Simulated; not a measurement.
# The false plateau in GW convergence: Ga2S3 (Imm2), part 2 of 2

Can the band sum of G0W0 be converged at a fixed screening cutoff? A test on Ga2S3 (Imm2).

G0W0 on LDA, plane waves, PAW; PAW set soft_1. Known limits of the many-body steps: not at the basis limit; no spin-orbit coupling.

So far. Step 7 (456 empty bands, screening to 150 eV): The G0W0 gap on the mesh is 2.641 eV.

### 8. 810 empty bands, screening to 220 eV

Contents of input.yaml:

```yaml
crystal:
  lattice:
    - [-1.83633776, 5.57061928, 2.67305246]
    - [1.83633776, -5.57061928, 2.67305246]
    - [1.83633776, 5.57061928, -2.67305246]
  atoms:
    - { symbol: Ga, position: [0.16642079, 0.00736566, 0.15905513] }
    - { symbol: Ga, position: [0.84831053, 0.00736566, 0.84094487] }
    - { symbol: S, position: [0.90747666, 0.24172383, 0.66575283] }
    - { symbol: S, position: [0.575971, 0.24172383, 0.33424717] }
    - { symbol: S, position: [0.25182003, 0.25182003, 0.0] }
kpoints:
  mp_grid: { grid: [4, 4, 4] }
hamiltonian:
  xc: lda
  pseudopotentials: { kind: paw, paw: { folder: soft_1 }, xc_functional: pbe }
scf:
  occupations: { method: fixed }
gw:
  n_empty_bands: 810
  ecut_chi: 220
  qp_bands: [v2, c2]
  qp_kpoints: band_edges
  screening: { model: contour_deformation }
```

The run is started by

```sh
$ dft run input.yaml --threads 2 --pin off --max-ram 92160MiB --backend cuda --events-out ev --progress --plain --runs-dir out --devices 1 --max-vram 13GiB
```

Numbers of over 12 decimals in the logs are rounded to 6 here.

Output:

```text
GPUs: using 1 of 1 available (devices: 1).
[...]
GPU FFT provider: cuFFT
GPU libraries: cuBLAS 13.8.2, cuFFT 12.4.0, cuSOLVER 12.3.4
Crystal: 5 atoms, lattice volume = 109.376 Å³
Basis set: ecut = 420 eV, 2133 PW (Γ)
Bands: 27, of which v1, the nominal top of the filled ones, is band 22 counted from 1 (21 counted from 0)
Symmetry: 4 space group operations
[...]
k-points: 18 of 64 (time reversal used)
[...]
2    24      7.8402    -9.0843    -4.1950   -13.8655  0.7804     8.4318     8.4264  root
[...]
17    21      3.5553   -19.2705     1.8605   -16.6294  0.7538     2.7631     2.7747  root
    17    22      5.5098   -18.8299     2.1118   -15.8507  0.7405     4.6258     4.6423  root
    17    23      7.5066    -7.2647    -4.1577   -11.8986  0.7929     7.9863     7.9829  root
    17    24      7.7481   -10.5675    -4.4788   -15.6530  0.7704     8.3609     8.3547  root
[key lines of the parts left out:]
SCF converged after 9 iterations
Free energy (F): -10025.817659 eV
Fermi energy:    5.509839 eV
```

It took 83 s on 1 × NVIDIA H100 80GB HBM3 (shared by 6 runs) with 2 threads of AMD EPYC 7R13 (Zen 3), shared host; peak memory 3.4 GiB; 2.3 min of CPU time.

The G0W0 gap on the mesh is 2.634 eV.

### 9. 248 empty bands, screening to 300 eV

input.yaml, as its differences from that of step 8:

```diff
@@ -19,4 +19,4 @@
 gw:
-  n_empty_bands: 810
-  ecut_chi: 220
+  n_empty_bands: 248
+  ecut_chi: 300
   qp_bands: [v2, c2]
```

Output:

```text
GPUs: using 1 of 1 available (devices: 1).
[...]
GPU FFT provider: cuFFT
GPU libraries: cuBLAS 13.8.2, cuFFT 12.4.0, cuSOLVER 12.3.4
Crystal: 5 atoms, lattice volume = 109.376 Å³
Basis set: ecut = 420 eV, 2133 PW (Γ)
Bands: 27, of which v1, the nominal top of the filled ones, is band 22 counted from 1 (21 counted from 0)
Symmetry: 4 space group operations
[...]
k-points: 18 of 64 (time reversal used)
[...]
2    24      7.8402    -9.0843    -3.9824   -13.8655  0.7805     8.6500     8.6389  root
[...]
17    21      3.5553   -19.2705     2.0771   -16.6294  0.7540     2.9856     2.9913  root
    17    22      5.5098   -18.8299     2.3122   -15.8507  0.7406     4.8337     4.8428  root
    17    23      7.5066    -7.2647    -4.0020   -11.8986  0.7928     8.1450     8.1385  root
    17    24      7.7481   -10.5675    -4.2347   -15.6530  0.7705     8.6124     8.5988  root
[key lines of the parts left out:]
SCF converged after 9 iterations
Free energy (F): -10025.817659 eV
Fermi energy:    5.509839 eV
```

Wall time 34 s (1 × NVIDIA H100 80GB HBM3 (shared by 6 runs) with 2 threads); peak memory 5.3 GiB; 56 s of CPU time.

The G0W0 gap on the mesh is 2.652 eV.

### 10. 1290 empty bands, screening to 300 eV

input.yaml, as its differences from that of step 9:

```diff
@@ -19,3 +19,3 @@
 gw:
-  n_empty_bands: 248
+  n_empty_bands: 1290
   ecut_chi: 300
```

Output:

```text
GPUs: using 1 of 1 available (devices: 1).
[...]
GPU FFT provider: cuFFT
GPU libraries: cuBLAS 13.8.2, cuFFT 12.4.0, cuSOLVER 12.3.4
Crystal: 5 atoms, lattice volume = 109.376 Å³
Basis set: ecut = 420 eV, 2133 PW (Γ)
Bands: 27, of which v1, the nominal top of the filled ones, is band 22 counted from 1 (21 counted from 0)
Symmetry: 4 space group operations
[...]
k-points: 18 of 64 (time reversal used)
[...]
2    24      7.8402    -9.0843    -4.2620   -13.8655  0.7802     8.3635     8.3594  root
[...]
17    21      3.5553   -19.2705     1.8094   -16.6294  0.7536     2.7102     2.7236  root
    17    22      5.5098   -18.8299     2.0620   -15.8507  0.7403     4.5737     4.5925  root
    17    23      7.5066    -7.2647    -4.1916   -11.8986  0.7928     7.9519     7.9490  root
    17    24      7.7481   -10.5675    -4.5552   -15.6530  0.7702     8.2829     8.2783  root
[key lines of the parts left out:]
SCF converged after 9 iterations
Free energy (F): -10025.817659 eV
Fermi energy:    5.509839 eV
```

Run time: 5.1 min. Hardware: 1 × NVIDIA H100 80GB HBM3 (shared by 6 runs) with 2 threads; peak memory 6.2 GiB; 9.3 min of CPU time.

The G0W0 gap on the mesh is 2.612 eV.

### 11. The grid

Start LDA, 4×4×4 mesh. Times are wall times on 1 × NVIDIA H100 80GB HBM3 (shared by 6 runs) with 2 threads of AMD EPYC 7R13 (Zen 3), shared host, good to a factor of about two.

```csv
cutoff (eV),plane waves at q = 0,bands summed,gap (eV),Σc valence (eV),Σc conduction (eV),time
50,87,109,2.596,2.75,-3.45,11 s
50,87,478,2.528,2.59,-3.68,55 s
100,239,270,2.632,2.39,-3.77,22 s
100,239,1312,2.580,2.29,-3.92,2.7 min
150,469,109,2.662,2.65,-3.48,19 s
150,469,478,2.641,2.22,-3.94,39 s
220,815,832,2.634,2.11,-4.05,83 s
300,1265,270,2.652,2.31,-3.83,34 s
300,1265,1312,2.612,2.06,-4.12,5.1 min
```

### 12. Outcome

```json
{
 "109 bands, 50 eV": "2.596 eV",
 "478 bands, 50 eV": "2.528 eV",
 "270 bands, 100 eV": "2.632 eV",
 "1312 bands, 100 eV": "2.580 eV",
 "109 bands, 150 eV": "2.662 eV",
 "478 bands, 150 eV": "2.641 eV",
 "832 bands, 220 eV": "2.634 eV",
 "270 bands, 300 eV": "2.652 eV",
 "1312 bands, 300 eV": "2.612 eV",
 "estimated limit along the diagonal": "2.57 eV",
 "mesh and start": "4×4×4, LDA"
}
```

What this shows: At 50 eV, going from 109 to 478 bands moves the gap by −0.07 eV. At 100 eV, going from 270 to 1312 bands moves the gap by −0.05 eV. At 150 eV, going from 109 to 478 bands moves the gap by −0.02 eV. At 300 eV, going from 270 to 1312 bands moves the gap by −0.04 eV. At 109 bands, raising the cutoff from 50 to 150 eV moves it by +0.07 eV. At 478 bands, raising the cutoff from 50 to 150 eV moves it by +0.11 eV. At 270 bands, raising the cutoff from 100 to 300 eV moves it by +0.02 eV. At 1312 bands, raising the cutoff from 100 to 300 eV moves it by +0.03 eV. Along the diagonal, where both rise together, the two highest rungs point to 2.57 eV. Gaps are over the mesh's points; an edge off the mesh would be missed. A low cutoff hides what high bands add, so a band series at one cutoff can look settled before the gap is. The many-body steps are scalar-relativistic: spin-orbit coupling is not in them.

[Paths, hosts, dates, memory and timing lines, banners, echoed tables and standing remarks are left out of the program output.]

[Logs are printed without paths, hosts, clocks, repeated set-up lines and the standing remarks that a program may print on its own settings, such as how far it seeks lower states.]

[Runs of the session that timed out or met a known fault of the program may be left out.]

[Cells called generated may have been cut or substituted from an entry of the Crystallography Open Database or the Materials Project.]

[Hosts, paths, dates, database ids (printed as entryN), source tags and the programs' standing remarks are cut or masked in the printed files.]
